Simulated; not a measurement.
# Optical spectrum of PbO2 (model structure), level by level, part 2 of 2

How far do the settings move the optical read-outs of PbO2 (model structure)? The cell was made here by substitution or stacking, whether or not such a phase is known.

DFT, PBE, plane-wave PAW, default files, scalar-relativistic, independent-particle optical response without local fields.

So far. Step 4 (Spin-orbit coupling): The static polarisability hardly moves (2.185 to 2.188 Å), the least direct gap goes from 1.63 to 1.59 eV, the onset goes from 2.13 to 2.14 eV and the strongest peak goes from 6.83 to 6.60 eV, at 6.6 times the base run's time. Step 5 (Uniaxial strain, x +2.0 %): The static polarisability goes from 2.18 to 2.28 Å, the least direct gap goes from 1.63 to 1.53 eV, the onset goes from 2.13 to 1.96 eV and the strongest peak goes from 6.83 to 6.76 eV, at 1.7 times the base run's time.

### 7. Functional LDA

Another local or semilocal functional on the same cell shows how much of the result is the choice of functional.

This step: DFT, LDA, plane-wave PAW, default files, scalar-relativistic, independent-particle optical response without local fields.

Contents of input.yaml:

```yaml
crystal:
  lattice:
    - [3.4132639558, -3.0e-09, 0.0]
    - [1.7066319805, 2.9559732941, 0.0]
    - [0.0, 0.0, 17.12]
  atoms:
    - { symbol: Pb, position: [0.3333333333, 0.3333333333, 0.5] }
    - { symbol: O, position: [0.0, 0.0, 0.4379714786] }
    - { symbol: O, position: [0.6666666667, 0.6666666667, 0.5620285214] }
kpoints:
  mp_grid: { grid: [9, 9, 1] }
scf:
  occupations: { method: fixed }
hamiltonian:
  xc: lda
  pseudopotentials: { kind: paw }
output:
  optics:
    e_range: [0, 10]
    de: 0.05
    sigma: 0.1
    nscf_kmesh: { grid: [18, 18, 1] }
    bands: { spectra_wanted_up_to: 10 }
```

Command:

```bash
$ dft run input.yaml --threads 4 --pin off --max-ram 8192MiB --backend cpu --events-out ev --progress --plain --runs-dir out
```

Numbers of over 12 decimals in the logs are rounded to 6 here.

Output:

```text
[...]
Crystal: 3 atoms, lattice volume = 172.733 Å³
Basis set: ecut = 420 eV, 3381 PW (Γ)
Bands: 17, of which v1, the nominal top of the filled ones, is band 13 counted from 1 (12 counted from 0)
[...]
k-points: 12 of 81
[...]
SCF 1 converged in 9 iterations: F = -12709.786836 eV  dr2 = 7.14e-12
[...]
SCF converged after 9 iterations
Free energy (F): -12709.786836 eV
[...]
Fermi energy:    -4.555103 eV
[...]
(head of the table of spectra)
# eps_inf(xx yy zz) = 2.655429 2.655429 2.117590
# eps_inf_bands = all
# eps_inf_summed_bands(xx yy zz) = 2.544356 2.544356 1.996612
# eps_inf_completed(xx yy zz) = 2.655429 2.655429 2.117590
# k_sum = mesh_cells
# eps2_relative_error = 0.0011
# eps_inf_relative_error = 0.0040
# f_sum_n_eff(xx yy zz) = 9.244879 9.244879 8.507074 of n_electrons = 26.000000
# f_sum_n_eff_momentum_only(xx yy zz) = 8.310844 8.310844 7.368949
# n_bands = 26
# n_bands_set_by = photon_energy
# valid_up_to_ev = 14.088587
# evaluated_top_ev = 35.150000
# all_electron_strengths = true
# band_completion = completed
# lanczos_steps = 12
# wanted_up_to_ev = 10.000000
# change_inside_cells = 0.0012 (estimated)
```

The job ended after 8.5 s (4 threads of Intel Xeon Platinum 8488C (Sapphire Rapids), shared host; peak memory 0.79 GiB; 31 s of CPU time).

Numbers from this step:

| Item | Value |
| --- | --- |
| static polarisability along x | 2.255 Å |
| onset (0.5 % absorbance, or the direct gap if higher) | 2.095 eV |
| strongest absorbance peak | 6.716 eV |
| peak absorbance | 24.81 % |
| least direct gap on the mesh | 1.576 eV |
| bands summed | 26 |
| spectra valid up to | 14.09 eV |
| program's estimate of the k-sum error in Im epsilon | 0.11 % |
| electrons in the f-sum | 9.245 |

The absorbance of the free sheet has structure finer than the step of the table below, so its rows give means over 0.25 eV, whole bins alone (the curve runs from 0 to 10 eV). Peaks (eV: height): base run 5.750: 13.3, 6.850: 20.7; functional LDA 5.700: 13.5, 6.700: 24.6.

The runs together. Absorbance of the free sheet against photon energy; means over each step:

| photon energy (eV) | base run (%) | functional LDA (%) |
| --- | --- | --- |
| 1.25 | 0 | 0 |
| 1.50 | 0.0108 | 0.0259 |
| 1.75 | 0.172 | 0.213 |
| 2.00 | 0.379 | 0.412 |
| 2.25 | 0.755 | 0.892 |
| 2.50 | 3.18 | 3.47 |
| 2.75 | 4.08 | 4.14 |
| 3.00 | 4.11 | 4.24 |
| 3.25 | 4.25 | 4.27 |
| 3.50 | 3.88 | 3.70 |
| 3.75 | 3.50 | 3.51 |
| 4.00 | 3.54 | 3.71 |
| 4.25 | 4.12 | 4.33 |
| 4.50 | 4.15 | 4.00 |
| 4.75 | 4.03 | 4.07 |
| 5.00 | 4.37 | 4.52 |
| 5.25 | 5.16 | 5.92 |
| 5.50 | 8.04 | 9.93 |
| 5.75 | 12.4 | 12.5 |
| 6.00 | 9.98 | 9.65 |
| 6.25 | 8.86 | 9.12 |
| 6.50 | 9.96 | 12.7 |
| 6.75 | 17.6 | 20.8 |
| 7.00 | 14.1 | 9.44 |
| 7.25 | 7.40 | 5.74 |
| 7.50 | 4.87 | 4.02 |
| 7.75 | 3.56 | 3.13 |
| 8.00 | 3.00 | 2.85 |
| 8.25 | 3.99 | 4.09 |
| 8.50 | 2.94 | 3.30 |
| 8.75 | 2.72 | 2.70 |
| 9.00 | 2.93 | 2.64 |
| 9.25 | 2.98 | 2.31 |
| 9.50 | 2.32 | 2.43 |
| 9.75 | 3.15 | 3.85 |

The static polarisability goes from 2.18 to 2.26 Å, the least direct gap goes from 1.63 to 1.58 eV, the onset goes from 2.13 to 2.10 eV and the strongest peak goes from 6.83 to 6.72 eV, at about the same cost.

### 8. Biaxial strain, x +2.0 %, y +2.0 %

Deforming the cell changes overlaps and with them gaps and oscillator strengths.

This step: DFT, PBE, plane-wave PAW, default files, scalar-relativistic, independent-particle optical response without local fields.

Changes to input.yaml since step 7:

```diff
@@ -2,4 +2,4 @@
   lattice:
-    - [3.4132639558, -3.0e-09, 0.0]
-    - [1.7066319805, 2.9559732941, 0.0]
+    - [3.481529235, -3.0e-09, 0.0]
+    - [1.7407646201, 3.01509276, 0.0]
     - [0.0, 0.0, 17.12]
@@ -14,3 +14,3 @@
 hamiltonian:
-  xc: lda
+  xc: pbe
   pseudopotentials: { kind: paw }
@@ -21,3 +21,3 @@
     sigma: 0.1
-    nscf_kmesh: { grid: [18, 18, 1] }
+    nscf_kmesh: { grid: [15, 15, 1] }
     bands: { spectra_wanted_up_to: 10 }
```

Output:

```text
[...]
Crystal: 3 atoms, lattice volume = 179.711 Å³
Basis set: ecut = 420 eV, 3483 PW (Γ)
Bands: 17, of which v1, the nominal top of the filled ones, is band 13 counted from 1 (12 counted from 0)
[...]
k-points: 12 of 81
[...]
SCF 1 converged in 9 iterations: F = -13038.399663 eV  dr2 = 5.45e-13
[...]
SCF converged after 9 iterations
Free energy (F): -13038.399663 eV
[...]
Fermi energy:    -4.282338 eV
[...]
(head of the table of spectra)
# eps_inf(xx yy zz) = 2.768150 2.768150 2.172973
# eps_inf_bands = all
# eps_inf_summed_bands(xx yy zz) = 2.662099 2.662099 2.056832
# eps_inf_completed(xx yy zz) = 2.768150 2.768150 2.172973
# k_sum = mesh_cells
# eps2_relative_error = 0.0016
# eps_inf_relative_error = 0.0042
# f_sum_n_eff(xx yy zz) = 9.161855 9.161855 8.442720 of n_electrons = 26.000000
# f_sum_n_eff_momentum_only(xx yy zz) = 8.244031 8.244031 7.311123
# n_bands = 27
# n_bands_set_by = photon_energy
# valid_up_to_ev = 14.297506
# evaluated_top_ev = 35.650000
# all_electron_strengths = true
# band_completion = completed
# lanczos_steps = 11
# wanted_up_to_ev = 10.000000
# change_inside_cells = 0.0014 (estimated)
```

Run time: 6.8 s. Hardware: 4 threads; peak memory 0.79 GiB; 25 s of CPU time.

Read-outs, printed or worked out from the files:

```
static polarisability along x                         : 2.409 Å
onset (0.5 % absorbance, or the direct gap if higher) : 1.828 eV
strongest absorbance peak                             : 6.693 eV
peak absorbance                                       : 16.94 %
least direct gap on the mesh                          : 1.480 eV
bands summed                                          : 27
spectra valid up to                                   : 14.30 eV
program's estimate of the k-sum error in Im epsilon   : 0.16 %
electrons in the f-sum                                : 9.162
```

The atoms keep their fractional positions in the strained cell; they aren't relaxed.

The absorbance of the free sheet has structure finer than the step of the table below, so its rows give means over 0.5 eV, whole bins alone (the curve runs from 0 to 10 eV). Peaks (eV: height): base run 5.75: 13.3, 6.85: 20.7; biaxial strain, x +2.0 %, y +2.0 % 5.40: 12.3, 6.20: 13.9, 6.70: 16.9, 8.15: 4.88.

The runs together. Table of absorbance of the free sheet by photon energy; means over each step:

| photon energy (eV) | base run (%) | biaxial strain, x +2.0 %, y +2.0 % (%) |
| --- | --- | --- |
| 1.0 | 0 | 0 |
| 1.5 | 0.0332 | 0.138 |
| 2.0 | 0.388 | 1.19 |
| 2.5 | 2.85 | 4.16 |
| 3.0 | 4.13 | 4.22 |
| 3.5 | 3.89 | 3.62 |
| 4.0 | 3.61 | 4.10 |
| 4.5 | 4.16 | 4.23 |
| 5.0 | 4.42 | 6.34 |
| 5.5 | 8.41 | 10.6 |
| 6.0 | 10.4 | 10.4 |
| 6.5 | 11.0 | 11.0 |
| 7.0 | 14.1 | 8.36 |
| 7.5 | 5.01 | 3.59 |
| 8.0 | 3.21 | 3.56 |
| 8.5 | 3.22 | 2.69 |
| 9.0 | 3.04 | 2.53 |
| 9.5 | 2.53 | 3.25 |

The static polarisability goes from 2.18 to 2.41 Å, the least direct gap goes from 1.63 to 1.48 eV, the onset goes from 2.13 to 1.83 eV and the strongest peak goes from 6.83 to 6.69 eV, in 79 % of the base run's time.

### 9. The ladder

Missteps, static runs and runs along another axis are left out of this table.

Times are for 4 threads of Intel Xeon Platinum 8488C (Sapphire Rapids), shared host. The runs compared:

| no. | run | static polarisability along x (Å) | onset (0.5 % absorbance, or the direct gap if higher) (eV) | least direct gap on the mesh (eV) | strongest absorbance peak (eV) | time | memory (GiB) |
| --- | --- | --- | --- | --- | --- | --- | --- |
| 1 | spectrum | 2.185 | 2.132 | 1.626 | 6.833 | 8.6 s | 0.79 |
| 2 | spin-orbit coupling | 2.188 | 2.137 | 1.589 | 6.596 | 56 s | 1.4 |
| 3 | uniaxial strain, x +2.0 % | 2.283 | 1.962 | 1.532 | 6.761 | 15 s | 0.99 |
| 4 | functional LDA | 2.255 | 2.095 | 1.576 | 6.716 | 8.5 s | 0.79 |
| 5 | biaxial strain, x +2.0 %, y +2.0 % | 2.409 | 1.828 | 1.480 | 6.693 | 6.8 s | 0.79 |

### 10. What came out

```yaml
static_polarisability_along_x: 2.18 Å
onset_0p5_absorbance_or_the_direct_gap_if_higher: 2.13 eV
strongest_absorbance_peak: 6.83 eV
peak_absorbance: 20.8 %
```

What this shows: The static polarisability, missteps apart, moves most in “biaxial strain, x +2.0 %, y +2.0 %” (+10 %), “uniaxial strain, x +2.0 %” (+5 %) and “functional LDA” (+3 %). It changes by under 1 % in “spin-orbit coupling”. The absorbance passes 0.5 % only at 2.13 eV, 0.51 eV above the least direct gap: the lowest transitions are weak or forbidden for this polarisation, or few states take part. Across the runs of step 9 the static polarisability along x runs from 2.18 Å (spectrum) to 2.41 Å (biaxial strain, x +2.0 %, y +2.0 %), while the wall time spans a factor of 8.3. Excitons and phonon-assisted transitions are missing, and so are local fields; PBE gaps are as a rule too small, which pulls the onset down and the polarisability up, while the missing spin-orbit coupling works the other way with such heavy atoms. In the base run ε includes the program's bounded estimate of what the bands above those summed add. Spin-orbit coupling is left out of the base run although heavy atoms are present. In the base run the cell is 17.1 Å high, and the in-plane polarisability is (ε − 1) times that height over 4π; a run in another cell uses its own height.

[Logs are printed without paths, hosts, clocks, repeated set-up lines and the standing remarks that a program may print on its own settings, such as how far it seeks lower states.]

[Hosts, paths, dates, database ids (printed as entryN), source tags and the programs' standing remarks are cut or masked in the printed files.]
